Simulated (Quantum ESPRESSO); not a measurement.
# BaTiO3: pressure against volume, fitted and tested on a withheld row

System: BaTiO3, 1 Ba, 1 Ti and 3 O in the cell, space group Pm-3m. From the study “BaTiO3 (Pm-3m): zone-centre phonons”.

Method: DFT LDA, scalar-relativistic, plane waves, GBRV ultrasoft pseudopotentials (Quantum ESPRESSO 7.5). Settings shared by all rows: cutoff 55 Ry, 8×8×8 k-mesh, fixed occupations, SCF threshold 1.00e-12 Ry. Spin-orbit coupling is left out, which can matter for the heavy elements here.

Each row is one run; the cell is scaled evenly and the fractional positions agree within 0.0002.

Results; the value marked ? is withheld (times on 4 MPI ranks of Arm Neoverse V1, shared host):

```
volume (Å³/atom)  pressure (GPa)  time
          11.546           13.76  22 s
          11.915            6.24  22 s
          12.283               ?  25 s
          12.652           -5.54  26 s
           13.02          -10.12  34 s
```

Q: Choose a law, fit it, and give the withheld pressure (volume = 12.283 Å³/atom).

**Law.** The bulk modulus is B = −dP/d ln V, and it changes with volume, so the pressure is fitted as a parabola in u = ln(V/12.283). In symbols, P = c0 + c1 u + c2 u², with pressure in GPa.

**Fit.** Least squares on 4 rows gives c0 = -0.12931, c1 = -196.913 and c2 = 441.605.

```
volume (Å³/atom)          u  computed      fit  computed − fit
          11.546  -0.061877     13.76   13.746           0.014
          11.915  -0.030418      6.24    6.269          -0.029
          12.652   0.029599     -5.54   -5.571           0.031
           13.02    0.05827    -10.12  -10.104          -0.016
```

At V = 12.283, where u = 0, the slope gives B = −dP/d ln V = 197 GPa. The fit crosses zero pressure at u = -6.6e-4, V = 12.27 Å³/atom.

**Prediction.** At volume = 12.283 Å³/atom, u = 0, so the law predicts -0.129 GPa. The computed value is -0.14 GPa, 0.011 below the prediction. The row lies between fitted rows, so this is an interpolation.

[Host names and launcher messages were left out of these logs when they were recorded.]

[Logs are printed without paths, hosts, clocks, repeated set-up lines and the standing remarks that a program may print on its own settings, such as how far it seeks lower states.]

[Hosts, paths, dates, database ids (printed as entryN), source tags and the programs' standing remarks are cut or masked in the printed files.]
